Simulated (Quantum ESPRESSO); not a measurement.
# PbS (Galena): functionals and potentials for phonons, part 4 of 6

Aim: how far do the phonons of PbS (Galena) hang on the functional and the potentials?

Quantum ESPRESSO 7.5; DFT LDA, scalar-relativistic, plane waves, PseudoDojo norm-conserving pseudopotentials.

So far. Step 10 (Zone-centre response, PBE, PseudoDojo NC): The acoustic modes at Γ come out as far as 1.1 cm⁻¹ from zero, where they should vanish, a small numerical error; the Born charges miss their sum rule by 0.0012 e, which is good. Step 11 (Zone-centre analysis, PBE, PseudoDojo NC): With PBE and PseudoDojo NC the highest optical mode lies at 49 cm⁻¹, -29.6 % from the first level, in a cell 8.6 % larger.

The database entry behind the starting cell differs from later determinations by our own check (about 0.1 % short), so it need not match the best structure at ambient conditions.

**16. Hessian of the dispersion term, PBE+D3(BJ), GBRV ultrasoft**

Level of this step: DFT PBE+D3(BJ), scalar-relativistic, plane waves, GBRV ultrasoft pseudopotentials (Quantum ESPRESSO).

The dispersion term is no part of the electronic response, so its second derivatives are made apart and read by ph.x.

Input file d3hess.in:

```
 &input
    prefix='x',
    outdir='./tmp',
    step=0.001,
 /
```

Started as:

```bash
d3hess.x -in d3hess.in > d3hess.out
```

Output:

```text
[banner, memory and clock lines left out]
Program d3hess v.7.5

     ./tmp/x.save/

     IMPORTANT: XC functional enforced from input :
     Exchange-correlation= PBE
                           (   1   4   3   4   0   0   0)
     Any further DFT definition will be discarded
     Please, verify this is what you really want

     G-vector sticks info

     Check: negative core charge=   -0.000005

     negative rho (up, down):  1.602E-02 0.000E+00

     Differentiation step:           0.001000000000
     DFT-D3 version:    4
     DFT-D3 threebody: F
     Using a general (and memory consuming) algorithm for any q

 |G(force)| =   1.0578512847493213E-002  supercell gradient
 |G(force)| =   4.9253839206790280E-008  supercell gradient for atoms in the unit cell
 |G(force)| =   4.9253839206790280E-008  unit cell gradient

     Number of images for CN:    7   7   7

     Number of images for VdW:   15  15  15

     DFT-D3 dispersion forces in the unit cell:
     atom    1 type  1   force =     0.00000002   -0.00000002   -0.00000002
     atom    2 type  2   force =    -0.00000002    0.00000002    0.00000002

     Number of cells replicated along each semiaxis:   15  15  15

     Number of cells used for Hessian allocations:   15  15  15
     Number of cells in the supercell (Hessian):     29791
     Number of atoms in the supercell (Hessian):     59582
     Hessian allocation dimensions:   1072476

     Three body terms in DFT-D3 disabled for Hessian calculation
     Displacement step:    1   1  -1

 |G(force)| =   1.1949250010384074E-002  supercell gradient
 |G(force)| =   1.0115617536308787E-007  supercell gradient for atoms in the unit cell
 |G(force)| =   1.0115617536308787E-007  unit cell gradient
     Displacement step:    1   1   1

 |G(force)| =   1.1949259723128641E-002  supercell gradient
 |G(force)| =   1.3398280969340956E-007  supercell gradient for atoms in the unit cell
 |G(force)| =   1.3398280969340956E-007  unit cell gradient
 |H(unit cell)| =   2.0230356609013865E-007
     Displacement step:    1   2  -1

 |G(force)| =   1.1949259723129012E-002  supercell gradient
 |G(force)| =   1.3398280969256925E-007  supercell gradient for atoms in the unit cell
 |G(force)| =   1.3398280969256925E-007  unit cell gradient
     Displacement step:    1   2   1

 |G(force)| =   1.1949250010383959E-002  supercell gradient
 |G(force)| =   1.0115617536370685E-007  supercell gradient for atoms in the unit cell
 |G(force)| =   1.0115617536370685E-007  unit cell gradient
 |H(unit cell)| =   2.0230356609060412E-007
     Displacement step:    1   3  -1

 |G(force)| =   1.1949259723128750E-002  supercell gradient
 |G(force)| =   1.3398280969235550E-007  supercell gradient for atoms in the unit cell
 |G(force)| =   1.3398280969235550E-007  unit cell gradient
     Displacement step:    1   3   1

 |G(force)| =   1.1949250010383772E-002  supercell gradient
 |G(force)| =   1.0115617536261743E-007  supercell gradient for atoms in the unit cell
 |G(force)| =   1.0115617536261743E-007  unit cell gradient
 |H(unit cell)| =   2.0230356608824267E-007
     Displacement step:    2   1  -1

 |G(force)| =   1.0578867039060656E-002  supercell gradient
 |G(force)| =   2.6752820542447819E-007  supercell gradient for atoms in the unit cell
 |G(force)| =   2.6752820542447819E-007  unit cell gradient
     Displacement step:    2   1   1

 |G(force)| =   1.0578699536464680E-002  supercell gradient
 |G(force)| =   2.0186554014427747E-007  supercell gradient for atoms in the unit cell
 |G(force)| =   2.0186554014427747E-007  unit cell gradient
 |H(unit cell)| =   4.3655832659734278E-007
     Displacement step:    2   2  -1

 |G(force)| =   1.0578699536464368E-002  supercell gradient
 |G(force)| =   2.0186554014086363E-007  supercell gradient for atoms in the unit cell
 |G(force)| =   2.0186554014086363E-007  unit cell gradient
     Displacement step:    2   2   1

 |G(force)| =   1.0578867039060687E-002  supercell gradient
 |G(force)| =   2.6752820542248454E-007  supercell gradient for atoms in the unit cell
 |G(force)| =   2.6752820542248454E-007  unit cell gradient
 |H(unit cell)| =   4.3655832659324504E-007
     Displacement step:    2   3  -1

 |G(force)| =   1.0578699536464465E-002  supercell gradient
 |G(force)| =   2.0186554013981816E-007  supercell gradient for atoms in the unit cell
 |G(force)| =   2.0186554013981816E-007  unit cell gradient
     Displacement step:    2   3   1

 |G(force)| =   1.0578867039061147E-002  supercell gradient
 |G(force)| =   2.6752820542414398E-007  supercell gradient for atoms in the unit cell
 |G(force)| =   2.6752820542414398E-007  unit cell gradient
 |H(unit cell)| =   4.3655832659237339E-007

     Writing Hessian on file: ./tmp/x.hess
```

Run time: 1.9 s. Hardware: 1 thread of AMD EPYC 9R45, shared host.

**17. Zone-centre response, PBE+D3(BJ), GBRV ultrasoft**

It starts from a fresh copy of the ground state of step 15.

Input file ph.in:

```
phonons
 &inputph
    prefix='x',
    outdir='./tmp',
    fildyn='g.dyn',
    tr2_ph=1.0d-18,
    epsil=.true.,
 /
0.000000000000 0.000000000000 0.000000000000
```

Started as:

```bash
OMP_NUM_THREADS=1 mpirun -n 4 ph.x -nk 4 -in ph.in > ph.out
```

Output:

```text
[banners, grids, parts of the stress and lines that vanish by symmetry left out]
[banner, memory and clock lines left out]
Program PHONON v.7.5

[...]
Exchange-correlation= PBE
                           (   1   4   3   4   0   0   0)
[...]
kinetic-energy cut-off    =      40.0000  Ry
     charge density cut-off    =     240.0000  Ry
     convergence threshold     =      1.0E-18
[...]
Exchange-correlation= PBE
                           (   1   4   3   4   0   0   0)
[...]
q = (   0.0000000   0.0000000   0.0000000 )
     49 Sym.Ops. (with q -> -q+G )
     G cutoff =  762.9050  (  22123 G-vectors)     FFT grid: ( 40, 40, 40)
     G cutoff =  508.6033  (  12039 G-vectors)  smooth grid: ( 32, 32, 32)
     number of k points=    72
[...]
Mode symmetry, O_h (m-3m)  point group:
[...]
Dielectric constant
[...]
End of electric fields calculation
          Dielectric constant in cartesian axis
[...]
Ey  (        0.00000        4.31398       -0.00000 )
      Ez  (        0.00000       -0.00000        4.31398 )
           atom    2  S     Mean Z*:       -4.31675
      Ex  (       -4.31675       -0.00000       -0.00000 )
      Ey  (       -0.00000       -4.31675        0.00000 )
      Ez  (       -0.00000        0.00000       -4.31675 )
          Effective charges Sum: Mean:       -0.00278
[...]
Effective charges (d Force / dE) in cartesian axis with asr applied:
           atom    1  Pb    Mean Z*:        4.31536
[...]
atom    2  S     Mean Z*:       -4.31536
[...]
q = (    0.000000000   0.000000000   0.000000000 )
[...]
freq (    1) =       0.133946 [THz] =       4.467960 [cm-1]
     freq (    2) =       0.133946 [THz] =       4.467960 [cm-1]
     freq (    3) =       0.133946 [THz] =       4.467960 [cm-1]
     freq (    4) =       2.214636 [THz] =      73.872321 [cm-1]
     freq (    5) =       2.214636 [THz] =      73.872321 [cm-1]
     freq (    6) =       2.214636 [THz] =      73.872321 [cm-1]
[...]
Mode symmetry, O_h (m-3m)  point group:
     freq (   1-   3) =          4.5  [cm-1]   --> T_1u G_15  G_4- I
     freq (   4-   6) =         73.9  [cm-1]   --> T_1u G_15  G_4- I
```

Run time: 1.7 min. Hardware: 4 MPI ranks.

Read from the output:

```
miss of the charge sum rule                                       : 0.002770 e
largest acoustic frequency at the zone centre before the sum rule : 4.47 cm⁻¹
highest optical zone-centre mode (no LO-TO term)                  : 73.87 cm⁻¹
lowest optical zone-centre mode                                   : 73.87 cm⁻¹
mean high-frequency dielectric constant                           : 18.50
largest Born charge in size (third of the trace)                  : 4.317 e
```

Born charge (rows field, columns displacement), before the sum rule (e), principal values of the symmetric part by kind of site:

| atom | atoms with these values | low | middle | high | mean |
| --- | --- | --- | --- | --- | --- |
| Pb1 | 1 | 4.31 | 4.31 | 4.31 | 4.31 |
| S2 | 1 | -4.32 | -4.32 | -4.32 | -4.32 |

In full for Pb1:

```
4.31 0.00 0.00
0.00 4.31 0.00
0.00 0.00 4.31
```

The acoustic modes at Γ come out as far as 4.5 cm⁻¹ from zero, where they should vanish, a small numerical error; the Born charges miss their sum rule by 0.0028 e, which is good.

**18. Modes with the sum rule, PBE+D3(BJ), GBRV ultrasoft**

Input file dynmat.in:

```
 &input
    fildyn='g.dyn',
    asr='simple',
    fileig='dynmat.eig',
    lperm=.true.,
 /
```

Started as:

```bash
dynmat.x -in dynmat.in > dynmat.out
```

Output:

```text
[banners, grids, parts of the stress and lines that vanish by symmetry left out]
[banner, memory and clock lines left out]
Program DYNMAT v.7.5

     Reading Dynamical Matrix from file g.dyn
     ...Force constants read
     ...epsilon and Z* read
     A direction for q was not specified:TO-LO splitting will be absent

     Polarizability (A^3 units)
     multiply by 0.146314 for Clausius-Mossotti correction
        72.542795   -0.000000   -0.000000
        -0.000000   72.542795    0.000000
[...]
IR activities are in (D/A)^2/amu units

# mode   [cm-1]    [THz]      IR
    1      0.00    0.0000    0.0000
    2      0.00    0.0000    0.0000
    3      0.00    0.0000    0.0000
    4     72.92    2.1862   15.4746
    5     72.92    2.1862   15.4746
    6     72.92    2.1862   15.4746

Electronic dielectric permittivity tensor (relative, adimensional)
[...]
... with zone-center polar mode contributions
[...]
0.000000  137.674150    0.000000
         0.000000    0.000000  137.674150
```

Wall time 0.62 s (1 thread).

This step gave:

```
highest optical zone-centre mode (no LO-TO term) : 72.92 cm⁻¹
lowest optical zone-centre mode                  : 72.92 cm⁻¹
mean static dielectric constant                  : 137.7
```

Unit eigenvectors of the mass-weighted matrix after the sum rule; no LO-TO term. Modes at Γ, with each element's share of the kinetic energy:

| mode | frequency (cm⁻¹) | symmetry | Pb % | S % |
| --- | --- | --- | --- | --- |
| 1 | 0.0 | acoustic | 87 | 13 |
| 2 | 0.0 | acoustic | 87 | 13 |
| 3 | 0.0 | acoustic | 87 | 13 |
| 4 | 72.9 | T1u | 13 | 87 |
| 5 | 72.9 | T1u | 13 | 87 |
| 6 | 72.9 | T1u | 13 | 87 |

With PBE+D3(BJ) and GBRV ultrasoft the highest optical mode lies at 73 cm⁻¹, +5.1 % from the first level, in a cell 4.2 % larger.

**19. Check by a frozen phonon, PBE+D3(BJ), GBRV ultrasoft**

The atoms are moved along one mode, by 0.015 Å at most in any Cartesian component, and the restoring forces give its frequency without the response code: a check of the response kernel of this functional.

Input file frozen.in:

```
 &control
    calculation='scf',
    prefix='x',
    outdir='./tmp',
    pseudo_dir='./pseudo',
    tprnfor=.true.,
 /
 &system
    ibrav=2,
    celldm(1)=11.20235893,
    nat=2,
    ntyp=2,
    ecutwfc=40.0,
    ecutrho=240.0,
    occupations='fixed',
    nbnd=12,
    vdw_corr='grimme-d3',
    dftd3_version=4,
    dftd3_threebody=.false.,
 /
 &electrons
    conv_thr=1.0d-11,
    mixing_beta=0.7,
    electron_maxstep=100,
 /
ATOMIC_SPECIES
 Pb    207.2000  Pb.upf
 S      32.0600  S.upf
ATOMIC_POSITIONS crystal
 Pb     0.000314774  -0.000314774  -0.000468237
 S      0.497965634   0.502034366   0.503026334
K_POINTS automatic
 12 12 12 0 0 0
```

Started as:

```bash
OMP_NUM_THREADS=1 mpirun -n 4 pw.x -nk 4 -in frozen.in > frozen.out
```

Output:

```text
[banners, grids, parts of the stress and lines that vanish by symmetry left out]
[banner, memory and clock lines left out]
Program PWSCF v.7.5

[...]
kinetic-energy cutoff     =      40.0000  Ry
     charge density cutoff     =     240.0000  Ry
     scf convergence threshold =      1.0E-11
[...]
Exchange-correlation=  SLA  PW   PBX  PBC
                           (   1   4   3   4   0   0   0)
[...]
2 Sym. Ops. (no inversion) found
[...]
number of k points=   476
[...]
c_bands:  1 eigenvalues not converged
     c_bands:  3 eigenvalues not converged
     c_bands:  1 eigenvalues not converged
[...]
c_bands:  3 eigenvalues not converged
[...]
c_bands:  1 eigenvalues not converged
     c_bands:  1 eigenvalues not converged
[...]
End of self-consistent calculation
[...]
highest occupied, lowest unoccupied level (ev):     8.6580    9.0219
!    total energy              =    -188.38588722 Ry
[...]
convergence has been achieved in  18 iterations
[...]
atom    1 type  1   force =    -0.00007305    0.00037362    0.00000000
     atom    2 type  2   force =     0.00007305   -0.00037362    0.00000000
     Total force =     0.000538     Total SCF correction =     0.000007

     XML data file, charge density, pseudopotentials, collected wavefunctions
```

Run time: 46 s. Hardware: 4 MPI ranks; 3 min of CPU time.

Numbers from this step:

- gap on the k-mesh: 0.3639 eV
- frequency from the forces: 73.7 cm⁻¹
- frequency from linear response: 72.9 cm⁻¹

The forces give 73.7 cm⁻¹ against 72.9 cm⁻¹ from linear response after the sum rule and 73.9 cm⁻¹ before it.

**20. Relaxation, Wu-Cohen GGA, GBRV ultrasoft**

The potential files stay those of the level before; they were made for another functional, which input_dft overrides.

This step: DFT Wu-Cohen GGA, scalar-relativistic, plane waves, GBRV ultrasoft pseudopotentials (Quantum ESPRESSO 7.5).

Input file relax.in:

```
 &control
    calculation='vc-relax',
    prefix='x',
    outdir='./tmp',
    pseudo_dir='./pseudo',
    tprnfor=.true.,
    tstress=.true.,
    forc_conv_thr=2.0d-05,
    etot_conv_thr=1.0d-07,
    nstep=40,
 /
 &system
    ibrav=2,
    celldm(1)=11.04818729,
    nat=2,
    ntyp=2,
    ecutwfc=48,
    ecutrho=288.0,
    input_dft='wc',
    occupations='smearing',
    smearing='gaussian',
    degauss=0.002,
 /
 &electrons
    conv_thr=1.0d-11,
    mixing_beta=0.7,
    electron_maxstep=100,
 /
 &ions
 /
 &cell
    press_conv_thr=0.2,
 /
ATOMIC_SPECIES
 Pb    207.2000  Pb.upf
 S      32.0600  S.upf
ATOMIC_POSITIONS crystal
 Pb     0.000000000   0.000000000   0.000000000
 S      0.500000000   0.500000000   0.500000000
K_POINTS automatic
 12 12 12 0 0 0
```

Started as:

```bash
OMP_NUM_THREADS=1 mpirun -n 4 pw.x -nk 4 -in relax.in > relax.out
```

Output:

```text
[banners, grids, parts of the stress and lines that vanish by symmetry left out]
[banner, memory and clock lines left out]
Program PWSCF v.7.5

[...]
Exchange-correlation= WC
                           (   1   4  11   4   0   0   0)
[...]
kinetic-energy cutoff     =      48.0000  Ry
     charge density cutoff     =     288.0000  Ry
     scf convergence threshold =      1.0E-11
[...]
energy convergence thresh.=      1.0E-07
     force convergence thresh. =      2.0E-05
     press convergence thresh. =      2.0E-01
     Exchange-correlation= WC
                           (   1   4  11   4   0   0   0)
[...]
48 Sym. Ops., with inversion, found
[...]
number of k points=    72  Gaussian smearing, width (Ry)=  0.0020
[...]
c_bands:  1 eigenvalues not converged
[...]
End of self-consistent calculation
[...]
(   1   4  11   4   0   0   0)
[...]
48 Sym. Ops., with inversion, found
[...]
number of k points=    72  Gaussian smearing, width (Ry)=  0.0020
[...]
c_bands:  1 eigenvalues not converged
     c_bands:  1 eigenvalues not converged
[...]
c_bands:  1 eigenvalues not converged
[...]
c_bands:  1 eigenvalues not converged
[...]
End of self-consistent calculation
[...]
the Fermi energy is     8.8375 ev
!    total energy              =    -188.10594278 Ry
[...]
convergence has been achieved in  12 iterations
[...]
atom    1 type  1   force =    -0.00000000    0.00000000   -0.00000000
     atom    2 type  2   force =     0.00000000   -0.00000000    0.00000000
     Total force =     0.000000     Total SCF correction =     0.000000
[...]
total   stress  (Ry/bohr**3)                   (kbar)     P=        0.06
[...]
XML data file, charge density, pseudopotentials, collected wavefunctions
```

It took 39 s on 4 MPI ranks; 2.6 min of CPU time.

The steps of the relaxation:

| step | energy less that of the first step (eV) | largest force (eV/Å) | pressure (GPa) | volume (Å³) |
| --- | --- | --- | --- | --- |
| 1 | 0.0000 | 0.0000 | 1.79 | 49.96 |
| 2 | -0.0043 | 0.0000 | 1.18 | 50.42 |
| 3 | -0.0069 | 0.0000 | 0.53 | 50.93 |
| 4 | -0.0077 | 0.0000 | 0.02 | 51.35 |
| 5 | -0.0077 | 0.0000 | 0.00 | 51.36 |
| 6 | -0.0082 | 0.0000 | 0.01 | 51.36 |

| conventional cell, symmetrised | before | after | change |
| --- | --- | --- | --- |
| a (Å) | 5.846 | 5.901 | +0.9 % |
| b (Å) | 5.846 | 5.901 | +0.9 % |
| c (Å) | 5.846 | 5.901 | +0.9 % |
| volume (Å³/atom) | 24.98 | 25.68 | +2.8 % |

The relaxed structure:

```cif
data_structure
_symmetry_space_group_name_H-M 'P 1'
_symmetry_Int_Tables_number 1
_cell_length_a 4.1723
_cell_length_b 4.1723
_cell_length_c 4.1723
_cell_angle_alpha 60.000
_cell_angle_beta 60.000
_cell_angle_gamma 60.000
_cell_volume 51.36
loop_
_atom_site_label
_atom_site_type_symbol
_atom_site_fract_x
_atom_site_fract_y
_atom_site_fract_z
_atom_site_occupancy
Pb1 Pb 0.00000 0.00000 0.00000 1
S2 S 0.50000 0.50000 0.50000 1
```

Numbers from this step:

```
volume per atom   : 25.68 Å³
pressure          : 0.006000 GPa
gap on the k-mesh : 0.1793 eV
```

The volume changes by +2.8 % from the cell with which this run began.

**21. Ground state, Wu-Cohen GGA, GBRV ultrasoft**

Input file scf.in:

```
 &control
    calculation='scf',
    prefix='x',
    outdir='./tmp',
    pseudo_dir='./pseudo',
    tprnfor=.true.,
    tstress=.true.,
 /
 &system
    ibrav=2,
    celldm(1)=11.15041641,
    nat=2,
    ntyp=2,
    ecutwfc=40.0,
    ecutrho=240.0,
    input_dft='wc',
    occupations='smearing',
    smearing='gaussian',
    degauss=0.002,
 /
 &electrons
    conv_thr=1.0d-12,
    mixing_beta=0.7,
    electron_maxstep=100,
 /
ATOMIC_SPECIES
 Pb    207.2000  Pb.upf
 S      32.0600  S.upf
ATOMIC_POSITIONS crystal
 Pb     0.000000000   0.000000000   0.000000000
 S      0.500000000   0.500000000   0.500000000
K_POINTS automatic
 12 12 12 0 0 0
```

Started as:

```bash
OMP_NUM_THREADS=1 mpirun -n 4 pw.x -nk 4 -in scf.in > scf.out
```

Output:

```text
[banners, grids, parts of the stress and lines that vanish by symmetry left out]
[banner, memory and clock lines left out]
Program PWSCF v.7.5

[...]
Exchange-correlation= WC
                           (   1   4  11   4   0   0   0)
[...]
kinetic-energy cutoff     =      40.0000  Ry
     charge density cutoff     =     240.0000  Ry
     scf convergence threshold =      1.0E-12
[...]
Exchange-correlation= WC
                           (   1   4  11   4   0   0   0)
[...]
48 Sym. Ops., with inversion, found
[...]
number of k points=    72  Gaussian smearing, width (Ry)=  0.0020
[...]
c_bands:  1 eigenvalues not converged
[...]
End of self-consistent calculation
[...]
the Fermi energy is     8.8377 ev
!    total energy              =    -188.10560509 Ry
[...]
convergence has been achieved in  12 iterations
[...]
atom    1 type  1   force =     0.00000000    0.00000000    0.00000000
     atom    2 type  2   force =     0.00000000    0.00000000    0.00000000
     Total force =     0.000000     Total SCF correction =     0.000000
[...]
total   stress  (Ry/bohr**3)                   (kbar)     P=        0.41
[...]
XML data file, charge density, pseudopotentials, collected wavefunctions
```

The job ended after 7.5 s (4 MPI ranks).

Numbers from this step:

```yaml
pressure: 0.04100 GPa
gap_on_the_k_mesh: 0.1794 eV
```

**22. Zone-centre response, Wu-Cohen GGA, GBRV ultrasoft**

It starts from a fresh copy of the ground state of step 21.

Changes to ph.in since step 17:

```diff
@@ -6,3 +6,4 @@
     tr2_ph=1.0d-18,
-    epsil=.true.,
+    alpha_mix(1)=0.4,
+    nmix_ph=8,
  /
```

Started as:

```bash
OMP_NUM_THREADS=1 mpirun -n 4 ph.x -nk 4 -in ph.in > ph.out
```

Output:

```text
[banners, grids, parts of the stress and lines that vanish by symmetry left out]
[banner, memory and clock lines left out]
Program PHONON v.7.5

[...]
Exchange-correlation= WC
                           (   1   4  11   4   0   0   0)
[...]
kinetic-energy cut-off    =      40.0000  Ry
     charge density cut-off    =     240.0000  Ry
     convergence threshold     =      1.0E-18
[...]
Exchange-correlation= WC
                           (   1   4  11   4   0   0   0)
[...]
q = (   0.0000000   0.0000000   0.0000000 )
     49 Sym.Ops. (with q -> -q+G )
     G cutoff =  755.8466  (  21883 G-vectors)     FFT grid: ( 40, 40, 40)
     G cutoff =  503.8977  (  11791 G-vectors)  smooth grid: ( 32, 32, 32)
     number of k points=    72  Gaussian smearing, width (Ry)=  0.0020
[...]
Mode symmetry, O_h (m-3m)  point group:
[...]
Representation #   1 modes #   1   2   3
[...]
End of self-consistent calculation
     Convergence has been achieved
     Representation #   2 modes #   4   5   6
[...]
End of self-consistent calculation
     Convergence has been achieved
[...]
q = (    0.000000000   0.000000000   0.000000000 )
[...]
freq (    1) =      -0.061185 [THz] =      -2.040902 [cm-1]
     freq (    2) =      -0.061185 [THz] =      -2.040902 [cm-1]
     freq (    3) =      -0.061185 [THz] =      -2.040902 [cm-1]
     freq (    4) =       2.089688 [THz] =      69.704498 [cm-1]
     freq (    5) =       2.089688 [THz] =      69.704498 [cm-1]
     freq (    6) =       2.089688 [THz] =      69.704498 [cm-1]
[...]
Mode symmetry, O_h (m-3m)  point group:
     freq (   1-   3) =         -2.0  [cm-1]   --> T_1u G_15  G_4- I
     freq (   4-   6) =         69.7  [cm-1]   --> T_1u G_15  G_4- I
```

Wall time 71 s (4 MPI ranks); 4.7 min of CPU time.

This step gave:

```
largest acoustic frequency at the zone centre before the sum rule : -2.04 cm⁻¹
highest optical zone-centre mode (no LO-TO term)                  : 69.7 cm⁻¹
lowest optical zone-centre mode                                   : 69.7 cm⁻¹
```

The acoustic modes at Γ come out as far as 2.0 cm⁻¹ from zero, where they should vanish, a small numerical error.

(Part 4 of 6 ends here.)

[Host names and launcher messages were left out of these logs when they were recorded.]

[Logs are printed without paths, hosts, clocks, repeated set-up lines and the standing remarks that a program may print on its own settings, such as how far it seeks lower states.]

[Hosts, paths, dates, database ids (printed as entryN), source tags and the programs' standing remarks are cut or masked in the printed files.]
